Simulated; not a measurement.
# Bands by layer and vacuum level of monolayer T-CdI2, strain -3 %, part 2 of 2

How far below the vacuum do the levels of monolayer T-CdI2, strain -3 % lie, and where along the normal do they sit? Spin–orbit coupling is left out of the bands unless a step names it.

DFT, PBEsol, plane-wave PAW, scalar-relativistic; PAW set soft_1.

So far, gap on the k-mesh (eV): step 2 (relaxation) 2.32.

**3. Bands by layer (continued)**

A(k,E), middle over k along the path and E. Zero: valence-band maximum.

Ten even steps from '_' (0.004 eV⁻¹) to '@' (0.634 eV⁻¹), each cell a mean:
```
@@@@######%%%%****++==--::--====--::::::------------**@@@@@@
......::::....::::--::..__..::--------------::::----::......
____________________..::::::......................__________
____________..::::..__________......________________________
::::::--========------::..::------==--..______________....::
==----::::..________..::--::..______::====::......--========
________________________________________..--======::..______
____________________________________________________________
____________________________________________________________
____________________________________________________________
________________..::::------::....................__________
----::::::::--::::::--::..::------::::::::------------------
::::::::::::::::====::......::----------::::::::::....::::::
__....::::::--==::______________::::::::::----======--::..__
============::..__________________..::..............--======
====--::::..__________________________::::..........::--====
..........::::----------::----------::::..::::::::::::......
==========--::::::::::::----::::::::::--====================
__________________________________________..............____
____________________________________________________________
____________________________________________________________
____________________________________________________________
```
Columns: k along the path (Å⁻¹) from 0 to 2.41; rows upwards: E (eV) from -6.54 to 5.87.

Peaks of A(k,E) at the labelled points: for each region the eleven nearest the zero at most, each over 6 % of that point's highest, and the highest may be left out; weight and spread sum the levels within three half widths or 0.3 eV, so near peaks share levels. Peaks of the spectral function, the first 40 of 60 rows:

```csv
point,weight on,E (eV),A (1/eV),weight near the peak,rms spread of levels (eV)
K,total,-4.02,1.698,1,0
K,total,-2.64,3.998,3,0.107
K,total,-0.86,3.259,2,0
K,total,2.98,1.623,1,0
K,total,5.82,3.196,2,0
K,top,-4.02,0.383,0.22,0
K,top,-2.62,1.198,0.93,0.111
K,top,-0.86,1.035,0.636,0
K,top,2.98,0.435,0.268,0
K,top,5.82,0.766,0.479,0
K,middle,-4.02,0.407,0.246,0
K,middle,-2.66,0.619,0.397,0.061
K,middle,-0.86,0.427,0.261,0
K,middle,2.98,0.451,0.279,0
K,middle,5.82,1.059,0.663,0
Γ,total,-3.76,1.627,1,0
Γ,total,-1.24,1.84,1,0
Γ,total,-0.3,4.153,4,0.168
Γ,total,-0.02,4.127,4,0.168
Γ,total,2.98,1.679,1,0
Γ,total,4.44,1.748,1,0
Γ,total,5.8,3.614,4,0.277
Γ,top,-3.76,0.389,0.237,0
Γ,top,-1.24,0.569,0.303,0
Γ,top,-0.3,1.487,1.441,0.168
Γ,top,-0.02,1.484,1.441,0.168
Γ,top,2.96,0.403,0.238,0
Γ,top,4.44,0.462,0.266,0
Γ,top,5.8,0.974,0.901,0.265
Γ,middle,-3.76,0.444,0.277,0
Γ,middle,-1.24,0.17,0.096,0
Γ,middle,-0.02,0.298,0.25,0.163
Γ,middle,2.96,0.334,0.204,0
Γ,middle,4.44,0.223,0.127,0
M,total,-4.18,1.711,1,0
M,total,-3.34,1.744,1,0
M,total,-1.86,2.035,2,0.201
M,total,-1.5,2.089,2,0.201
M,total,-0.68,2.121,2,0.186
M,total,-0.34,2.065,2,0.186
```

The DOS has structure finer than the step of the table below, so its rows give means over 1 eV, whole bins alone (the curve runs from -14.2 to 7.23 eV). Peaks (eV: height): total -11.7: 11.2, -7.5: 27.0, -0.8: 7.45, 6.7: 9.52; I 5p -4.1: 2.20, -3.1: 2.57, -1.9: 5.11, -0.8: 7.12; Cd 4d -7.5: 26.3; I 5s -11.7: 10.6; Cd 5s -4.1: 1.37, 2.3: 0.408, 2.9: 2.08, 3.4: 1.28.

* holds the states left over by the projection beside any projected weight of its own. Table of DOS by E, zero at the valence-band maximum; means over each step; values in states/eV/cell:

```csv
E (eV),total,I 5p,Cd 4d,I 5s,Cd 5s,Cd 5p*
-13,0.00676,4.3e-5,0,0.00547,0.00124,0
-12,3.75,0.0262,0.100,3.48,0.137,0.00632
-11,0.246,0.00119,0.00917,0.235,9.6e-4,5.1e-4
-10,0,0,0,0,0,0
-9,0,0,0,0,0,0
-8,5.72,0.126,5.54,0.0341,0.00432,0.00593
-7,4.28,0.0668,4.14,0.0692,0.00342,0.00308
-6,0,0,0,0,0,0
-5,1.8e-4,1.1e-4,0,0,6.3e-5,0
-4,2.00,1.19,0.0317,0.101,0.665,0.0130
-3,1.40,1.33,0.0138,0.00729,0.00345,0.0531
-2,2.77,2.62,0.0231,0.00818,0.0144,0.104
-1,4.50,4.31,0.0924,0.00652,0.0144,0.0763
0,1.33,1.29,0.0341,1.0e-4,2.5e-4,0.00677
1,0,0,0,0,0,0
2,0.159,0.0554,2.9e-4,0.00164,0.0882,0.0130
3,1.59,0.603,0.00126,0.0311,0.797,0.158
4,0.291,0.0963,1.0e-4,0.0111,0.123,0.0601
5,1.16,0.0360,7.6e-5,0.00323,0.0274,1.09
6,3.98,0.0974,6.1e-4,0.00315,0.0254,3.85
```

Sums over each group's atoms; a table of it gives point samples, which can step over narrow peaks. Table of DOS of the group by E, zero at the valence-band maximum; values in states/eV:

```csv
E (eV),layer 2: Cd 4d,layer 1: I 5p,layer 3: I 5p,layer 1: I 5s,layer 3: I 5s,layer 2: Cd 5s
-13,0,0,0,0,0,0
-12,0.0279,0.0141,0.0141,1.18,1.18,0.197
-11,0,0,0,0,0,0
-10,0,0,0,0,0,0
-9,0,0,0,0,0,0
-8,0.278,0.00442,0.00442,3.8e-4,3.8e-4,9.2e-5
-7,0.129,0.00143,0.00143,0.00325,0.00325,1.7e-4
-6,0,0,0,0,0,0
-5,0,0,0,0,0,0
-4,0.0533,0.951,0.951,0.0617,0.0617,1.14
-3,0.0179,0.942,0.942,0.00419,0.00419,2.1e-4
-2,0.0356,2.06,2.06,0.00581,0.00581,0.0246
-1,0.103,2.30,2.30,0.00401,0.00401,0.0171
0,0.0369,0.672,0.672,0,0,0
1,0,0,0,0,0,0
2,4.7e-5,0.00455,0.00455,1.3e-4,1.3e-4,0.0145
3,0.00198,0.416,0.416,0.0149,0.0149,1.13
4,0,5.1e-5,5.1e-5,7.5e-6,7.5e-6,1.3e-4
5,1.4e-4,0.0282,0.0282,0.00360,0.00360,0.0592
6,9.7e-4,0.0538,0.0538,7.9e-4,7.9e-4,0.00782
7,5.1e-4,0.0343,0.0343,4.0e-4,4.0e-4,0.00842
```

This run's widths, added to any smearing of the DOS itself: Gaussian 0.6 eV, Lorentzian 0.1 eV plus 0.03 an eV of depth. The intensity by binding energy, zero at the valence-band maximum; values in % of the maximum within 13 eV:

```csv
binding energy (eV),21.2 eV,60 eV,1486.7 eV,5950 eV
-1.0,1.29,0.107,0.325,1.06
-0.5,5.14,0.213,1.06,3.83
0.0,31.8,0.889,6.10,23.0
0.5,82.4,2.17,15.7,59.4
1.0,90.0,2.13,16.9,65.0
1.5,58.2,1.12,10.7,42.1
2.0,62.4,1.21,11.5,45.3
2.5,37.2,0.882,7.07,27.3
3.0,32.3,0.849,6.31,24.5
3.5,24.9,0.950,5.96,24.7
4.0,27.0,1.31,7.30,30.9
4.5,8.67,0.911,2.78,10.1
5.0,1.98,0.959,1.33,2.75
5.5,1.27,1.46,1.65,2.33
6.0,1.41,2.68,2.82,3.23
6.5,2.77,7.15,7.27,7.34
7.0,12.9,37.5,37.6,35.8
7.5,33.7,98.8,98.8,92.4
8.0,15.6,44.7,44.8,42.1
8.5,3.03,8.39,8.53,8.76
9.0,1.12,2.95,3.15,4.07
9.5,0.630,1.58,1.87,3.43
10.0,0.418,1.04,1.51,4.24
10.5,0.303,0.835,1.84,7.75
11.0,-,1.14,4.67,25.5
11.5,-,2.58,14.5,85.1
12.0,-,2.24,13.6,81.1
12.5,-,0.834,4.73,27.8
13.0,-,0.370,1.51,8.25
13.5,-,0.240,0.739,3.66
14.0,-,0.182,0.470,2.15
```

Maxima picked by a test of local sharpness, so broad peaks and shoulders can be missing; peaks within 0.45 eV of a curve's cut are left out. Valence peaks, by row:

```csv
photon energy (eV),binding energy (eV),height (% of the maximum within 13 eV),main shell,its share (%)
21.2,7.543,34.21,Cd 4d,87.97
21.2,3.843,28.72,I 5p,98.98
21.2,1.893,63.81,I 5p,99.48
21.2,0.7932,100,I 5p,99.47
60,7.543,100,Cd 4d,99.89
1487,11.74,16.89,I 5s,90.77
1487,7.543,100,Cd 4d,98.68
1487,3.893,7.665,I 5p,64.87
1487,1.893,11.78,I 5p,94.56
1487,0.7932,18.94,I 5p,92.16
5950,11.74,100,I 5s,97.44
5950,7.543,93.49,Cd 4d,92.83
5950,3.893,32.69,I 5p,61.35
5950,1.893,46.26,I 5p,97.09
5950,0.7932,72.22,I 5p,97.46
```

From the valence-band maximum. The planar mean, electrostatic potential by z:

```csv
z (Å),"planar mean, electrostatic potential (eV)"
0,6.07
1,6.07
2,6.07
3,6.07
4,6.07
5,6.04
6,5.37
7,-3.23
8,-4.11
9,-3.24
10,-1.66
11,-4.21
12,3.57
13,5.95
14,6.07
15,6.07
16,6.07
17,6.07
18,6.07
```

Sums over each group's atoms; left-over states aren't shared out by site. Site centres, by row:

```csv
group,element,shell,occupied states,centre of occupied part (eV),centre up to the window's top (eV)
layer 1,I,5s,1.972,-11.39,-11.2
layer 1,I,5p,5.476,-1.799,-1.36
layer 2,Cd,5s,0.8446,-5.214,-0.5232
layer 2,Cd,4d,9.991,-7.456,-7.452
layer 3,I,5s,1.972,-11.39,-11.2
layer 3,I,5p,5.476,-1.799,-1.36
```

Window up to 7.2 eV. Shell moments, by row:

```csv
element,shell,occupied states an atom,centre of occupied part (eV),rms width of occupied part (eV),centre up to the window's top (eV),rms width up to the window's top (eV)
I,5s,1.972,-11.39,1.594,-11.2,2.313
I,5p,5.476,-1.799,1.463,-1.36,2.077
Cd,5s,0.8446,-5.214,3.088,-0.5232,4.673
Cd,5p*,0.2688,-2.383,2.004,5.922,1.659
Cd,4d,9.991,-7.456,0.9704,-7.452,0.9927
```

The broadened DOS, unweighted empty DOS by E, zero at the valence-band maximum; read off at these points:

E (eV), broadened DOS, unweighted empty DOS (states/eV/cell) and a bar:
```
    1.250       0.00 
    1.500       0.00 
    1.750       0.03 
    2.000       0.13 #
    2.250       0.36 ##
    2.500       0.84 ######
    2.750       1.59 ###########
    2.932       1.83 ############
    3.000       1.78 ############
    3.250       1.42 #########
    3.500       1.10 #######
    3.750       0.58 ####
    4.000       0.17 #
    4.250       0.12 #
    4.500       0.33 ##
    4.750       0.86 ######
    5.000       1.40 #########
    5.250       1.86 ############
    5.500       3.05 ####################
    5.750       4.36 #############################
    5.832       4.54 ##############################
    6.000       4.29 ############################
    6.250       3.65 ########################
    6.500       4.41 #############################
```

The spectra weight each projected shell by its atomic cross section (Dirac–Hartree–Slater) and angular factor, for linear light with the analyser at 0° from the polarisation. Broadening, on top of any smearing of the DOS itself: a Gaussian of 0.6 eV and a Lorentzian of 0.1 eV plus 0.03 times the binding energy (full widths), Fermi edge at 77 K. Each atom is damped by exp[−depth/(λ cos θ)], θ = 0° from the normal, λ from the universal curve. Curves are cut 10 eV under the photon energy, above any shell that the free atom's threshold puts out of reach, or at the lower edge of the window: 10.6 eV at 21.2 eV, 14.2 eV at 60 eV, 14.2 eV at 1486.7 eV and 14.2 eV at 5950 eV. A star in tables and legends marks shells that hold the states left over by the projection (1.0 % of the filled ones), a stand-in for orbitals that the files don't project on. Dipole terms alone, which is rough above 3 keV; no background, satellites or final-state effects.

Share of each shell in the spectrum's area (%), by photon energy:

```csv
shell,21.2 eV,60 eV,1486.7 eV,5950 eV
I 5s,0.0,1.8,12.1,32.6
I 5p,87.7,2.4,24.1,41.3
Cd 5s,0.0,0.2,1.0,2.6
Cd 4d,12.1,95.6,62.8,23.4
```

Regions along c: top from 10.5 to 15.0 Å, middle from 8.6 to 9.8 Å.

States with weight above 0.08 nearest the zero at K of the zone, within the window kept, -4.2 to 5.9 eV (levels that the program groups as degenerate share a row):

```csv
E (eV),"weight, total","weight, top","weight, middle"
-4.02,1.00,0.22,0.25
-2.67,2.00,0.57,0.37
-2.44,1.00,0.36,0.03
-0.86,2.00,0.64,0.26
2.98,1.00,0.27,0.28
5.81,2.00,0.48,0.66
```

States with weight above 0.08 nearest the zero at Γ of the zone, within the window kept, -4.2 to 5.9 eV (levels that the program groups as degenerate share a row):

```csv
E (eV),"weight, total","weight, top","weight, middle"
-3.76,1.00,0.24,0.28
-1.24,1.00,0.30,0.10
-0.34,2.00,0.72,0.09
0.00,2.00,0.72,0.16
2.97,1.00,0.24,0.20
4.43,1.00,0.27,0.13
5.77,1.00,0.22,0.03
5.81,1.00,0.34,0.03
```

States with weight above 0.08 nearest the zero at M of the zone, within the window kept, -4.2 to 5.9 eV (levels that the program groups as degenerate share a row):

```csv
E (eV),"weight, total","weight, top","weight, middle"
-4.19,1.00,0.23,0.25
-3.35,1.00,0.31,0.12
-1.89,1.00,0.29,0.17
-1.49,1.00,0.31,0.10
-0.69,1.00,0.29,0.15
-0.32,1.00,0.38,0.06
2.32,1.00,0.24,0.28
4.86,1.00,0.27,0.17
5.91,1.00,0.33,0.14
```

The largest force component on a free atom is 0.045 eV/Å, a little over the usual target of 0.03 eV/Å.

**4. What came out**

```
ionisation potential          : 6.07 eV
electron affinity (Kohn–Sham) : 3.75 eV
```

The valence top of monolayer T-CdI2, strain -3 % lies 6.07 eV below the vacuum and the lowest empty level 3.75 eV. The gap on the path is indirect, from Γ to M. At 21.2 eV the valence spectrum has its highest listed peaks within 10.2 eV at 0.8 eV (I 5p), 1.9 eV (I 5p), 3.8 eV (I 5p) and 7.5 eV (Cd 4d). At 1486.7 eV the valence spectrum has its highest listed peak within 13 eV at 7.5 eV (Cd 4d). The shell named is the one with most of the intensity, cross sections included, not always the one with most states there. In the main run, from 1486.7 eV towards hard X-rays the I 5s share grows by 20 points, as its cross section falls more slowly with photon energy than those of the shells it gains on. The strain counts from the parent's lattice, not from this functional's own. Semilocal functionals put filled localised shells such as Cd 4d too near the top of the filled states. Spin–orbit coupling is left out, which matters for the heavy atoms here. The affinity uses the Kohn–Sham gap, which is too small, so the true affinity is lower and the true ionisation potential usually higher.

Run times and hardware (CdI2, 3 atoms, k-mesh 6×6×1, cutoff 420 eV), all on 4 threads of Intel Xeon at 2.50GHz (Skylake/Cascade Lake), shared host:

| run | level | wall time |
| --- | --- | --- |
| relaxation of atoms | PBEsol+D3(BJ) | 12 s |
| SCF, states at listed k-points and DOS | PBEsol | 14 s |

[Logs are printed without paths, hosts, clocks, repeated set-up lines and the standing remarks that a program may print on its own settings, such as how far it seeks lower states.]

[Hosts, paths, dates, database ids (printed as entryN), source tags and the programs' standing remarks are cut or masked in the printed files.]

[Maps of the electrostatic potential energy from the program leave out the sawtooth potential of an applied field or a dipole correction, so their vacuum need not be flat; work functions include it.]
